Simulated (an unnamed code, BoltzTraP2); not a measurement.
**Strain and the band edges of AlN**

Wanted: volume and shear deformation potentials of AlN, with elastic constants from the same runs. The cell was relaxed beforehand at this level; its volume lies 4.2 % under that of the starting entry.

Program: the unnamed code. Level of theory: DFT LDA, scalar-relativistic, plane waves, PAW. Results are calculated unless marked as measured.

**1. The starting structure**

The structure is cubic, space group Fm-3m (No. 225). Conventional cell: a = 4.011 Å, b = 4.011 Å, c = 4.011 Å, α = 90.00°, β = 90.00°, γ = 90.00°. Nearest to Al lie 6 N at 2.01 Å. Nearest to N lie 6 Al at 2.01 Å. Farther neighbours and most contacts between anions are not listed.

**2. Tight relaxation**

The runs that follow take small differences, which need a base closer to rest than an ordinary relaxation gives.

File input.yaml:

```yaml
crystal:
  lattice:
    - [0.0, 2.0054623726, 2.0054623726]
    - [2.0054623726, 0.0, 2.0054623726]
    - [2.0054623726, 2.0054623726, 0.0]
  atoms:
    - { symbol: Al, position: [0.5, 0.5, 0.5] }
    - { symbol: "N", position: [0.0, 0.0, 0.0] }
kpoints:
  mp_grid: { grid: [10, 10, 10] }
hamiltonian:
  xc: lda
scf:
  occupations: { method: fixed }
output:
  forces: true
  stress: true
  eigenvalues: true
relax:
  adjacent_minimum: "off"
  f_tol: 0.001
  max_steps: 60
  cell: { stress_tol: 0.01 }
```

Started as:

```
$ dft run input.yaml --threads 2 --pin off --max-ram 5120MiB --backend cpu --events-out ev --progress --plain --runs-dir out
```

Numbers of over 12 decimals in the logs are rounded to 6 here.

Output:

```text
Engine: dft, aarch64-unknown-linux-gnu
Pseudopotentials: kind: paw
Pseudopotential: Al, paw, valence charge 3, recommended cutoff 420 eV (normal), Al.paw
Pseudopotential: N, paw, valence charge 5, recommended cutoff 420 eV (normal), N.paw
Functional definition: SPW92
  exchange = slater_x
  correlation = pw_c
Crystal: 2 atoms, lattice volume = 16.131 Å³
Basis set: ecut = 420 eV, 331 PW (Γ)
[...]
--- Relaxed structure (1 steps of the walk, 1 accepted, 1 SCFs on fresh bases) ---
  F+E_penalty+E_count = -889.66272803 eV   max|allowed force component| = 3.090e-30 eV/Å   (the final SCF, on the basis selected at the relaxed cell)
  cell:  # Å, volume = 16.1315 Å³
    - [0.0, 2.0054623726, 2.0054623726]
    - [2.0054623726, 0.0, 2.0054623726]
    - [2.0054623726, 2.0054623726, 0.0]
  atoms:
    - { symbol: Al, position: [0.500000, 0.500000, 0.500000] }
    - { symbol: N, position: [0.0, 0.0, 0.0] }
[key lines of the parts left out:]
SCF converged after 4 iterations
Free energy (F): -889.662728 eV
Fermi energy:    11.283137 eV
P = ⅓ Tr σ = 0.0050 GPa (0.050 kbar)
```

Elapsed: 0.65 s, on 2 threads of Arm Neoverse V2, shared host; peak memory 0.25 GiB; 1.1 s of CPU time.

Little changed from the start: no atom moved by 0.005 Å and no cell edge by 0.1 %.

This step gave:

```yaml
free_energy: -889.6627 eV
pressure: 0.005022 GPa
energy_per_atom: -444.8314 eV
volume_per_atom: 8.066 Å³
vbm_k: 0, 0, 0
cbm_k: 0, -0.5, -0.5
gap_on_the_ground_state_mesh: 4.708 eV
direct_gap_on_the_ground_state_mesh: 6.104 eV
```

**3. Effective masses**

The curvature is taken from levels at small steps around each extremum, in 13 directions and at two step lengths.

input.yaml, the sections that differ from step 2:

```yaml
scf:
  occupations: { method: gaussian, width: 0.01 }
  n_extra_bands: 8
output:
  eigenvalues: true
  eigenstates:
    kpoints:
      - [0.0, -0.5, -0.5]
      - [0.0, -0.497446566, -0.497446566]
      - [0.002553434, -0.5, -0.497446566]
      - [0.002553434, -0.497446566, -0.5]
      - [0.00180555, -0.49819445, -0.496388899]
      - [-0.00180555, -0.49819445, -0.5]
      - [0.00180555, -0.496388899, -0.49819445]
      - [-0.00180555, -0.5, -0.49819445]
      [... 98 more points cut here ...]
checkpoint:
  read: start.run
  write: ck
  compress: false
  write_wavefunctions: false
  write_every: 100000
# crystal, kpoints, hamiltonian: as in step 2
# relax: removed
```

Output:

```text
[...]
Crystal: 2 atoms, lattice volume = 16.131 Å³
Basis set: ecut = 420 eV, 331 PW (Γ)
Bands: 12, of which v1, the nominal top of the filled ones, is band 4 counted from 1 (3 counted from 0)
Symmetry: 48 space group operations
[...]
k-points: 47 of 1000
[...]
Fermi energy:    13.636966 eV
[...]
--- Band table (eV; the first three rows and the last of 47) ---
  k-point 0: bands = [-6.3356, 11.2831, 11.2831, 11.2831, 17.3876, 23.3281, 23.3281, 23.3281, ... 4 higher]
  k-point 1: bands = [-6.1237, 10.2768, 11.1547, 11.1547, 17.9732, 22.4723, 23.6406, 23.6406, ... 4 higher]
  k-point 2: bands = [-5.5060, 8.1125, 10.8426, 10.8426, 18.5037, 22.0899, 23.8828, 23.8828, ... 4 higher]
  k-point 46: bands = [-1.7095, 4.8338, 6.1266, 7.3731, 18.9769, 20.5416, 23.3189, 24.2655, ... 4 higher]
[key lines of the parts left out:]
SCF converged after 6 iterations
Free energy (F): -889.662728 eV
```

Elapsed: 0.74 s, on 2 threads; peak memory 0.23 GiB.

Numbers from this step:

```
gap                             : 4.708 eV
least direct gap at the extrema : 6.104 eV
```

Principal masses from central differences at 0.008 and 0.03 1/Å; none where several bands meet, where no mass tensor could be fitted or where the gap at the point is too small for a parabola. Band extrema:

```csv
band,point,k1,k2,k3,valleys in the zone,degeneracy,E - E_VBM (eV),direct gap there (eV),m1 (m_e),m2 (m_e),m3 (m_e),DOS mass of one valley (m_e),conductivity mass (m_e),non-parabolicity (1/eV)
conduction,X,0,-0.5,-0.5,3,1,4.708,7.577,0.341,0.341,0.588,0.409,0.397,-
valence,Γ,0,0,0,1,3,0,6.104,-,-,-,-,-,-
```

The refined gap is 4.708 eV, within a few meV of the value on the ground-state mesh. The valence top is threefold here, which spin–orbit coupling would split.

**4. Strained cell: uniform, +0.5 %**

Uniform scaling of the cell gives the volume potentials and the stiffness against it.

The cell differs from the one that the last finished run ended in (a 2.836 → 2.850 Å, b 2.836 → 2.850 Å, c 2.836 → 2.850 Å).

File input.yaml:

```yaml
crystal:
  lattice:
    - [0.0, 2.0154896845, 2.0154896845]
    - [2.0154896845, 0.0, 2.0154896845]
    - [2.0154896845, 2.0154896845, 0.0]
  atoms:
    - { symbol: Al, position: [0.5, 0.5, 0.5] }
    - { symbol: "N", position: [0.0, 0.0, 0.0] }
kpoints:
  mp_grid: { grid: [8, 8, 8] }
hamiltonian:
  xc: lda
scf:
  occupations: { method: gaussian, width: 0.01 }
  n_extra_bands: 8
output:
  forces: true
  stress: true
  eigenvalues: true
  eigenstates:
    kpoints: [[0.0, 0.5, 0.5], [0.5, 0.0, 0.5], [0.5, 0.5, 0.0], [0.0, 0.0, 0.0]]
  write_potential: true
  volumetric_format: npy
```

Output:

```text
[...]
Crystal: 2 atoms, lattice volume = 16.375 Å³
Basis set: ecut = 420 eV, 331 PW (Γ)
Bands: 12, of which v1, the nominal top of the filled ones, is band 4 counted from 1 (3 counted from 0)
Symmetry: 48 space group operations
[...]
k-points: 29 of 512
[...]
--- Band table (eV; the first three rows and the last of 29) ---
  k-point 0: bands = [-6.4142, 11.0673, 11.0673, 11.0673, 16.9522, 23.0660, 23.0660, 23.0660, ... 4 higher]
  k-point 1: bands = [-6.0889, 9.5846, 10.8777, 10.8777, 17.7692, 21.9600, 23.4944, 23.4944, ... 4 higher]
  k-point 2: bands = [-5.1604, 6.7279, 10.4654, 10.4654, 18.0283, 22.1679, 23.2718, 23.2718, ... 4 higher]
  k-point 28: bands = [-1.8568, 5.2981, 5.2981, 7.1015, 19.1003, 21.7222, 21.7222, 23.2848, ... 4 higher]
[key lines of the parts left out:]
SCF converged after 6 iterations
Free energy (F): -889.659172 eV
Fermi energy:    13.347846 eV
P = ⅓ Tr σ = -4.0248 GPa (-40.248 kbar)
```

Elapsed: 0.9 s, on 2 threads; peak memory 0.23 GiB; 1.2 s of CPU time.

From the run's Fermi level; bands 1 to 4 are filled. Levels at the listed points:

```
 k1   k2   k3  band 2 (eV)  band 3 (eV)  band 4 (eV)  band 5 (eV)  band 6 (eV)  band 7 (eV)
  0  0.5  0.5       -9.737       -5.112       -5.112         2.28        2.897        11.73
0.5    0  0.5       -9.737       -5.112       -5.112         2.28        2.897        11.73
0.5  0.5    0       -9.737       -5.112       -5.112         2.28        2.897        11.73
  0    0    0        -2.28        -2.28        -2.28        3.604        9.718        9.718
```

The pressure is -4.02 GPa.

The run ends at a pressure of -4.02 GPa.

**5. Strained cell: uniform, -0.5 %**

The same strain reversed: the difference of the two runs gives the linear term.

The cell differs from the one that the last finished run ended in (a 2.850 → 2.822 Å, b 2.850 → 2.822 Å, c 2.850 → 2.822 Å).

input.yaml, as its differences from that of step 4:

```diff
@@ -2,5 +2,5 @@
   lattice:
-    - [0.0, 2.0154896845, 2.0154896845]
-    - [2.0154896845, 0.0, 2.0154896845]
-    - [2.0154896845, 2.0154896845, 0.0]
+    - [0.0, 1.9954350607, 1.9954350607]
+    - [1.9954350607, 0.0, 1.9954350607]
+    - [1.9954350607, 1.9954350607, 0.0]
   atoms:
```

Output:

```text
[...]
Crystal: 2 atoms, lattice volume = 15.891 Å³
Basis set: ecut = 420 eV, 331 PW (Γ)
Bands: 12, of which v1, the nominal top of the filled ones, is band 4 counted from 1 (3 counted from 0)
Symmetry: 48 space group operations
[...]
k-points: 29 of 512
[...]
--- Band table (eV; the first three rows and the last of 29) ---
  k-point 0: bands = [-6.2547, 11.5039, 11.5039, 11.5039, 17.8319, 23.5942, 23.5942, 23.5942, ... 4 higher]
  k-point 1: bands = [-5.9202, 10.0120, 11.3039, 11.3039, 18.6145, 22.5038, 24.0498, 24.0498, ... 4 higher]
  k-point 2: bands = [-4.9640, 7.0964, 10.8694, 10.8694, 18.7310, 22.8745, 23.9235, 23.9235, ... 4 higher]
  k-point 28: bands = [-1.5234, 5.5676, 5.5676, 7.4594, 19.8564, 22.3217, 22.3217, 24.0884, ... 4 higher]
[key lines of the parts left out:]
SCF converged after 6 iterations
Free energy (F): -889.659211 eV
Fermi energy:    13.931894 eV
P = ⅓ Tr σ = 4.3048 GPa (43.048 kbar)
```

Elapsed: 0.42 s, on 2 threads; peak memory 0.24 GiB.

From the run's Fermi level; bands 1 to 4 are filled. Levels at the listed points:

```csv
k1,k2,k3,band 2 (eV),band 3 (eV),band 4 (eV),band 5 (eV),band 6 (eV),band 7 (eV)
0,0.5,0.5,-10.09,-5.338,-5.338,2.428,2.695,11.96
0.5,0,0.5,-10.09,-5.338,-5.338,2.428,2.695,11.96
0.5,0.5,0,-10.09,-5.338,-5.338,2.428,2.695,11.96
0,0,0,-2.428,-2.428,-2.428,3.9,9.662,9.662
```

The pressure is 4.30 GPa.

The run ends at a pressure of 4.30 GPa.

**6. Strained cell: along z, +0.5 %**

A stretch along z lowers the symmetry: it can split degenerate edges and shift valleys on the z axis against those on x and y.

The cell differs from the one that the last finished run ended in (a 2.822 → 2.843 Å, b 2.822 → 2.843 Å, c 2.822 → 2.836 Å).

input.yaml, as its differences from that of step 5:

```diff
@@ -2,5 +2,5 @@
   lattice:
-    - [0.0, 1.9954350607, 1.9954350607]
-    - [1.9954350607, 0.0, 1.9954350607]
-    - [1.9954350607, 1.9954350607, 0.0]
+    - [0.0, 2.0054623726, 2.0154896845]
+    - [2.0054623726, 0.0, 2.0154896845]
+    - [2.0054623726, 2.0054623726, 0.0]
   atoms:
```

Output:

```text
[...]
Crystal: 2 atoms, lattice volume = 16.212 Å³
Basis set: ecut = 420 eV, 331 PW (Γ)
Bands: 12, of which v1, the nominal top of the filled ones, is band 4 counted from 1 (3 counted from 0)
Symmetry: 16 space group operations
[...]
k-points: 59 of 512
[...]
--- Band table (eV; the first three rows and the last of 59) ---
  k-point 0: bands = [-6.3618, 11.1992, 11.1992, 11.2350, 17.2414, 23.1957, 23.2633, 23.2633, ... 4 higher]
  k-point 1: bands = [-6.0335, 9.7252, 11.0101, 11.0259, 18.0472, 22.1394, 23.6511, 23.7051, ... 4 higher]
  k-point 2: bands = [-5.0958, 6.8493, 10.5979, 10.5993, 18.2605, 22.3998, 23.4327, 23.5426, ... 4 higher]
  k-point 58: bands = [-1.9504, 3.6711, 8.3786, 8.3786, 15.9028, 16.4034, 25.3009, 28.5428, ... 4 higher]
[key lines of the parts left out:]
SCF converged after 6 iterations
Free energy (F): -889.661703 eV
Fermi energy:    13.544114 eV
P = ⅓ Tr σ = -1.3516 GPa (-13.516 kbar)
```

Elapsed: 0.58 s, on 2 threads; peak memory 0.24 GiB; 1 s of CPU time.

From the run's Fermi level; bands 1 to 4 are filled. Levels at the listed points:

```csv
k1,k2,k3,band 2 (eV),band 3 (eV),band 4 (eV),band 5 (eV),band 6 (eV),band 7 (eV)
0,0.5,0.5,-9.85,-5.234,-5.171,2.309,2.811,11.82
0.5,0,0.5,-9.85,-5.234,-5.171,2.309,2.811,11.82
0.5,0.5,0,-9.873,-5.165,-5.165,2.359,2.859,11.76
0,0,0,-2.345,-2.345,-2.309,3.697,9.652,9.719
```

At this level the gap is 4.62 eV on the k-mesh of the self-consistent run, which can miss the band edges.

**7. Strained cell: along z, -0.5 %**

The same strain reversed: the difference of the two runs gives the linear term.

The cell differs from the one that the last finished run ended in (a 2.843 → 2.829 Å, b 2.843 → 2.829 Å, γ 59.8 → 60.2°).

input.yaml, as its differences from that of step 6:

```diff
@@ -2,4 +2,4 @@
   lattice:
-    - [0.0, 2.0054623726, 2.0154896845]
-    - [2.0054623726, 0.0, 2.0154896845]
+    - [0.0, 2.0054623726, 1.9954350607]
+    - [2.0054623726, 0.0, 1.9954350607]
     - [2.0054623726, 2.0054623726, 0.0]
```

Output:

```text
[...]
Crystal: 2 atoms, lattice volume = 16.051 Å³
Basis set: ecut = 420 eV, 331 PW (Γ)
Bands: 12, of which v1, the nominal top of the filled ones, is band 4 counted from 1 (3 counted from 0)
Symmetry: 16 space group operations
[...]
k-points: 59 of 512
[...]
--- Band table (eV; the first three rows and the last of 59) ---
  k-point 0: bands = [-6.3086, 11.3323, 11.3687, 11.3687, 17.5346, 23.3941, 23.3941, 23.4623, ... 4 higher]
  k-point 1: bands = [-5.9773, 9.8678, 11.1524, 11.1678, 18.3290, 22.3207, 23.8363, 23.8902, ... 4 higher]
  k-point 2: bands = [-5.0303, 6.9722, 10.7326, 10.7339, 18.4947, 22.6354, 23.6491, 23.7607, ... 4 higher]
  k-point 58: bands = [-1.7837, 3.7801, 8.4484, 8.4484, 16.0804, 16.4658, 25.6615, 28.7746, ... 4 higher]
[key lines of the parts left out:]
SCF converged after 6 iterations
Free energy (F): -889.661736 eV
Fermi energy:    13.724601 eV
P = ⅓ Tr σ = 1.4248 GPa (14.248 kbar)
```

Wall time 0.58 s (2 threads); peak memory 0.24 GiB; 1 s of CPU time.

From the run's Fermi level; bands 1 to 4 are filled. Levels at the listed points:

```
 k1   k2   k3  band 2 (eV)  band 3 (eV)  band 4 (eV)  band 5 (eV)  band 6 (eV)  band 7 (eV)
  0  0.5  0.5       -9.969        -5.27       -5.205        2.406         2.79        11.87
0.5    0  0.5       -9.969        -5.27       -5.205        2.406         2.79        11.87
0.5  0.5    0       -9.944       -5.276       -5.276        2.356        2.741        11.94
  0    0    0       -2.392       -2.356       -2.356         3.81        9.669        9.669
```

The run ends at a pressure of 1.42 GPa.

**8. Strained cell: shear along [111], +0.5 %**

A shear along [111] gives the trigonal potential and C44.

The cell differs from the one that the last finished run ended in (a 2.829 → 2.850 Å, b 2.829 → 2.850 Å, c 2.836 → 2.850 Å, α 59.9 → 59.3°, β 59.9 → 59.3°, γ 60.2 → 59.3°).

input.yaml, the sections that differ from step 7:

```yaml
crystal:
  lattice:
    - [0.0200546237, 2.0154896845, 2.0154896845]
    - [2.0154896845, 0.0200546237, 2.0154896845]
    - [2.0154896845, 2.0154896845, 0.0200546237]
  atoms:
    - { symbol: Al, position: [0.5, 0.5, 0.5] }
    - { symbol: "N", position: [0.0, 0.0, 0.0] }
# kpoints, hamiltonian, scf, output: as in step 7
```

Output:

```text
[...]
Crystal: 2 atoms, lattice volume = 16.130 Å³
Basis set: ecut = 420 eV, 331 PW (Γ)
Bands: 12, of which v1, the nominal top of the filled ones, is band 4 counted from 1 (3 counted from 0)
Symmetry: 12 space group operations
[...]
k-points: 65 of 512
[...]
--- Band table (eV; the first three rows and the last of 65) ---
  k-point 0: bands = [-6.3342, 11.1405, 11.3582, 11.3582, 17.3770, 23.0421, 23.4830, 23.4830, ... 4 higher]
  k-point 1: bands = [-6.0020, 9.8501, 10.9741, 11.1564, 18.1547, 22.2944, 23.5609, 23.8966, ... 4 higher]
  k-point 2: bands = [-5.0525, 6.9663, 10.5546, 10.7190, 18.3149, 22.5690, 23.4562, 23.6207, ... 4 higher]
  k-point 64: bands = [-2.9846, 2.6844, 10.2627, 10.2627, 17.7917, 22.5529, 22.5529, 24.6049, ... 4 higher]
[key lines of the parts left out:]
SCF converged after 6 iterations
Free energy (F): -889.657411 eV
Fermi energy:    13.648199 eV
P = ⅓ Tr σ = 0.0467 GPa (0.467 kbar)
```

It took 0.66 s on 2 threads; peak memory 0.24 GiB.

[end of part 1 of 2]

[Launcher and loader lines and one remark on files are left out of these logs.]

[Logs are printed without paths, hosts, clocks, repeated set-up lines and the standing remarks that a program may print on its own settings, such as how far it seeks lower states.]

[Hosts, paths, dates, database ids (printed as entryN), source tags and the programs' standing remarks are cut or masked in the printed files.]
